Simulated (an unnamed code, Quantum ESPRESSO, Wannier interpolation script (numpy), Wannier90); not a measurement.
# Berry curvature and Hall response of FeNi, part 2 of 3

Wanted: a Wannier model of FeNi with spin–orbit coupling, checked against the run, and its Hall response.

Quantum ESPRESSO and Wannier90; PBEsol, plane waves, spinors with spin–orbit coupling; Wannier interpolation.

So far. Step 2 (Self-consistent run): The run ends ferromagnetic, in the typed pattern.

## (7) Check of the interpolation

Level of this step: PBEsol plane-wave DFT on spinors with spin-orbit coupling, PseudoDojo norm-conserving fully relativistic potentials; Wannier interpolation (Wannier90).

Before any sum the model is held against the path.

w.win

```
(the same file with)
geninterp = true
```

On the command line:

```bash
> OMP_NUM_THREADS=1 postw90.x w > geninterp.out
```

Output:

```text
[excerpt: banners, tables of k-points and intermediate centres left out]
                                    SYSTEM
                                    ------
                              Lattice Vectors (Ang)
                    a_1     2.533000   0.000000   0.000000
                    a_2     0.000000   2.533000   0.000000
                    a_3     0.000000   0.000000   3.582000
                   Unit Cell Volume:      22.98243  (Ang^3)
                        Reciprocal-Space Vectors (Ang^-1)
                    b_1     2.480531   0.000000   0.000000
                    b_2     0.000000   2.480531   0.000000
                    b_3     0.000000   0.000000   1.754100
 *----------------------------------------------------------------------------*
 |   Site       Fractional Coordinate          Cartesian Coordinate (Ang)     |
 +----------------------------------------------------------------------------+
 | fe   1   0.00000   0.00000   0.00000   |    0.00000   0.00000   0.00000    |
 | ni   1   0.50000   0.50000   0.50000   |    1.26650   1.26650   1.79100    |
 *----------------------------------------------------------------------------*
 *-------------------------------- POSTW90 -----------------------------------*
 |  Number of Wannier Functions               :                36             |
 |  Number of electrons per state             :                 1             |
 |  Scissor shift applied to conduction bands :             0.000             |
 |  Number of valence bands                   :       not defined             |
 |  Fermi energy (eV)                         :             0.000             |
 |  Output verbosity (1=low, 5=high)          :                 1             |
 |  Timing Level (1=low, 5=high)              :                 1             |
[... cut ...]
 *----------------------------------------------------------------------------*
 *----------------------------------------------------------------------------*
 *------------------------Generic Band Interpolation--------------------------*
 |  Compute Properties at given k-points      :                 T             |
 |  Calculate band gradients                  :                 F             |
 |  Write data into a single file             :                 T             |
 *----------------------------------------------------------------------------*
 *---------------------------------- K-MESH ----------------------------------*
 +----------------------------------------------------------------------------+
 |                    Distance to Nearest-Neighbour Shells                    |
 |                    ------------------------------------                    |
 |          Shell             Distance (Ang^-1)          Multiplicity         |
 |          -----             -----------------          ------------         |
 +----------------------------------------------------------------------------+
 | The b-vectors are chosen automatically                                     |
 | The following shells are used:                       1,  2                 |
 +----------------------------------------------------------------------------+
 |                        Shell   # Nearest-Neighbours                        |
 |                        -----   --------------------                        |
 |                          1               2                                 |
 |                          2               4                                 |
 +----------------------------------------------------------------------------+
 | Completeness relation is fully satisfied [Eq. (B1), PRB 56, 12847 (1997)]  |
 +----------------------------------------------------------------------------+
 |                  b_k Vectors (Ang^-1) and Weights (Ang^2)                  |
 |                  ----------------------------------------                  |
 |            No.         b_k(x)      b_k(y)      b_k(z)        w_b           |
 |            ---        --------------------------------     --------        |
 +----------------------------------------------------------------------------+
 |                           b_k Directions (Ang^-1)                          |
 |                           -----------------------                          |
 |            No.           x           y           z                         |
 |            ---        --------------------------------                     |
 +----------------------------------------------------------------------------+
 Reading restart information from file w.chk :
 written on   at 19:22:42 ... done
 *---------------------------------------------------------------------------*
 |                      Generic Band Interpolation routines                  |
 *---------------------------------------------------------------------------*
 |                                All done.                                  |
 *---------------------------------------------------------------------------*
 *===========================================================================*
 *===========================================================================*
 All done: postw90 exiting
```

Hardware: 1 MPI rank of Arm Neoverse N1, shared host.

Wannier model against the run's bands. The electronic bands at the labelled points (eV, zero at the Fermi level; # counts the bands kept):

| point | #15 | #16 | #17 | #18 | #19 | #20 | #21 | #22 |
| --- | --- | --- | --- | --- | --- | --- | --- | --- |
| Γ | -0.69 | -0.54 | -0.47 | -0.31 | 0.47 | 1.77 | 1.85 | 2.17 |
| halfway | -0.94 | -0.78 | -0.70 | -0.50 | -0.44 | 0.72 | 1.49 | 1.62 |
| X | -1.30 | -1.05 | -0.79 | -0.64 | 0.54 | 0.92 | 0.99 | 1.38 |
| halfway | -0.88 | -0.67 | 0.71 | 0.75 | 0.89 | 1.42 | 1.50 | 1.92 |
| M | 0.40 | 0.73 | 1.54 | 1.54 | 1.86 | 2.42 | 2.44 | 2.56 |
| halfway | -1.18 | -1.05 | -0.50 | 0.25 | 0.25 | 0.89 | 0.98 | 1.63 |
| Γ | -0.69 | -0.54 | -0.47 | -0.31 | 0.47 | 1.77 | 1.85 | 2.17 |
| halfway | -0.94 | -0.85 | -0.78 | -0.36 | -0.34 | -0.30 | 0.92 | 1.40 |
| Z | -1.24 | -1.22 | -0.98 | -0.89 | -0.78 | -0.27 | 0.40 | 0.99 |
| halfway | -0.94 | -0.86 | -0.76 | -0.71 | -0.65 | -0.56 | 1.26 | 1.31 |
| R | -0.63 | -0.40 | -0.32 | -0.27 | -0.22 | -0.12 | 0.61 | 1.55 |

The same for DFT:

| point | #15 | #16 | #17 | #18 | #19 | #20 | #21 | #22 |
| --- | --- | --- | --- | --- | --- | --- | --- | --- |
| Γ | -0.69 | -0.54 | -0.47 | -0.31 | 0.47 | 1.77 | 1.85 | 2.17 |
| X | -1.29 | -1.05 | -0.81 | -0.64 | 0.68 | 0.92 | 1.17 | 1.38 |
| M | 0.41 | 0.76 | 1.54 | 1.54 | 1.85 | 2.31 | 2.31 | 2.40 |
| Γ | -0.69 | -0.54 | -0.47 | -0.31 | 0.47 | 1.77 | 1.85 | 2.17 |
| Z | -1.24 | -1.22 | -0.98 | -0.89 | -0.78 | -0.27 | 0.40 | 0.99 |
| R | -0.64 | -0.41 | -0.38 | -0.37 | -0.34 | -0.21 | 0.63 | 1.55 |

This step gave:

* miss along the path near the Fermi energy, r.m.s.: 0.0194 eV
* miss along the path near the Fermi energy, largest: 0.1779 eV

## (8) Hall conductivity by postw90

postw90 sums the same curvature point by point at zero temperature, here on a coarse mesh as a check of size and sign.

w.win

```
(the same file with)
berry = true
berry_task = ahc
berry_kmesh = 25 25 20
berry_curv_adpt_kmesh = 5
berry_curv_adpt_kmesh_thresh = 50
fermi_energy_min = 16.8163
fermi_energy_max = 18.8163
fermi_energy_step = 0.1
```

On the command line:

```bash
> OMP_NUM_THREADS=1 mpirun -n 4 postw90.x w > ahc.out
```

Output:

```text
[excerpt: banners, tables of k-points and intermediate centres left out]
                                    SYSTEM
                                    ------
                              Lattice Vectors (Ang)
                    a_1     2.533000   0.000000   0.000000
                    a_2     0.000000   2.533000   0.000000
                    a_3     0.000000   0.000000   3.582000
                   Unit Cell Volume:      22.98243  (Ang^3)
                        Reciprocal-Space Vectors (Ang^-1)
                    b_1     2.480531   0.000000   0.000000
                    b_2     0.000000   2.480531   0.000000
                    b_3     0.000000   0.000000   1.754100
 *----------------------------------------------------------------------------*
 |   Site       Fractional Coordinate          Cartesian Coordinate (Ang)     |
 +----------------------------------------------------------------------------+
 | fe   1   0.00000   0.00000   0.00000   |    0.00000   0.00000   0.00000    |
 | ni   1   0.50000   0.50000   0.50000   |    1.26650   1.26650   1.79100    |
 *----------------------------------------------------------------------------*
 *-------------------------------- POSTW90 -----------------------------------*
 |  Number of Wannier Functions               :                36             |
 |  Number of electrons per state             :                 1             |
 |  Scissor shift applied to conduction bands :             0.000             |
 |  Number of valence bands                   :       not defined             |
 |  Fermi energy     :      21 steps from   16.816 to   18.816 eV             |
 |  Output verbosity (1=low, 5=high)          :                 1             |
 |  Timing Level (1=low, 5=high)              :                 1             |
[... cut ...]
 ==========    -0.1194    -6.0632  -235.0452
 Fermi energy (ev):   17.8163
  Points triggering refinement:    8( 0.06%)
 AHC (S/cm)       x          y          z
 ==========    -0.5904    -1.7068  -179.1646
 Fermi energy (ev):   17.9163
  Points triggering refinement:    6( 0.05%)
 AHC (S/cm)       x          y          z
 ==========     3.4007    -3.7934  -162.1678
 Fermi energy (ev):   18.0163
  Points triggering refinement:   23( 0.18%)
 AHC (S/cm)       x          y          z
 ==========    13.1011    -1.4399  -151.6442
 Fermi energy (ev):   18.1163
  Points triggering refinement:    7( 0.06%)
 AHC (S/cm)       x          y          z
 ==========     2.3862    -0.0652   -81.9281
 Fermi energy (ev):   18.2163
  Points triggering refinement:   25( 0.20%)
 AHC (S/cm)       x          y          z
 ==========   -12.7409     3.0955   -61.6149
 Fermi energy (ev):   18.3163
  Points triggering refinement:   50( 0.40%)
 AHC (S/cm)       x          y          z
 ==========     9.8492   -11.4315    63.7222
 Fermi energy (ev):   18.4163
  Points triggering refinement:   22( 0.18%)
 AHC (S/cm)       x          y          z
 ==========    -4.6145    -9.9738   210.9397
 Fermi energy (ev):   18.5163
  Points triggering refinement:   69( 0.55%)
 AHC (S/cm)       x          y          z
 ==========    -8.6099    -1.3738   229.7879
 Fermi energy (ev):   18.6163
  Points triggering refinement:   92( 0.74%)
 AHC (S/cm)       x          y          z
 ==========     6.2678    -3.7990   384.2349
 Fermi energy (ev):   18.7163
  Points triggering refinement:   51( 0.41%)
 AHC (S/cm)       x          y          z
 ==========   -46.2741     2.4784   269.1492
 Fermi energy (ev):   18.8163
  Points triggering refinement:    8( 0.06%)
 AHC (S/cm)       x          y          z
 ==========   -10.7412     0.0855    65.8652
 *===========================================================================*
 *===========================================================================*
 All done: postw90 exiting
```

T = 0 K, mesh [25, 25, 20]. Anomalous Hall conductivity against shift of the Fermi energy, zero at the Fermi energy typed for the model:

| shift of the Fermi energy (eV) | yz (S/cm) | zx (S/cm) | xy (S/cm) |
| --- | --- | --- | --- |
| -1.000 | -46.2 | -30 | -1371 |
| -0.900 | 18.9 | 35 | -2511 |
| -0.800 | 7.4 | -22.1 | -1664 |
| -0.700 | -17 | -20.7 | -1374 |
| -0.600 | -24.9 | -11.7 | -567 |
| -0.500 | 5 | 4 | -705 |
| -0.400 | 23 | -10 | -644 |
| -0.300 | 2.4 | -0.6 | -430 |
| -0.200 | 1 | -1.7 | -260 |
| -0.100 | -0.1 | -6.1 | -235 |
| 0.000 | -0.6 | -1.7 | -179 |
| 0.100 | 3.4 | -3.8 | -162 |
| 0.200 | 13.1 | -1.4 | -152 |
| 0.300 | 2.4 | -0.1 | -81.9 |
| 0.400 | -12.7 | 3.1 | -61.6 |
| 0.500 | 9.8 | -11.4 | 63.7 |
| 0.600 | -4.6 | -10 | 211 |
| 0.700 | -8.6 | -1.4 | 230 |
| 0.800 | 6.3 | -3.8 | 384 |
| 0.900 | -46.3 | 2.5 | 269 |
| 1.000 | -10.7 | 0.1 | 65.9 |

The scan is centred on the Fermi energy typed for the model. At zero temperature and on this coarse mesh it is a rough check: at zero shift it gives (-1, -2, -179) S/cm, and the dense sum at 300 K, made further on, gives (0, 0, -176) at a Fermi energy moved by +57 meV.

[end of part 2 of 3]

[Logs and program files are shortened in this print: banners, set-up blocks, solver, clock and traceback lines can be left out without a mark of their own.]

[Logs are printed without paths, hosts, clocks, repeated set-up lines and the standing remarks that a program may print on its own settings, such as how far it seeks lower states.]

[Hosts, paths, dates, database ids (printed as entryN), source tags and the programs' standing remarks are cut or masked in the printed files.]

[Where a cell is said to come from a database of computed structures, the database is the Materials Project.]

[Lattice constants of own cells that a recipe calls measured were typed without a cited source.]

[This study's Quantum ESPRESSO runs used version 7.5.]
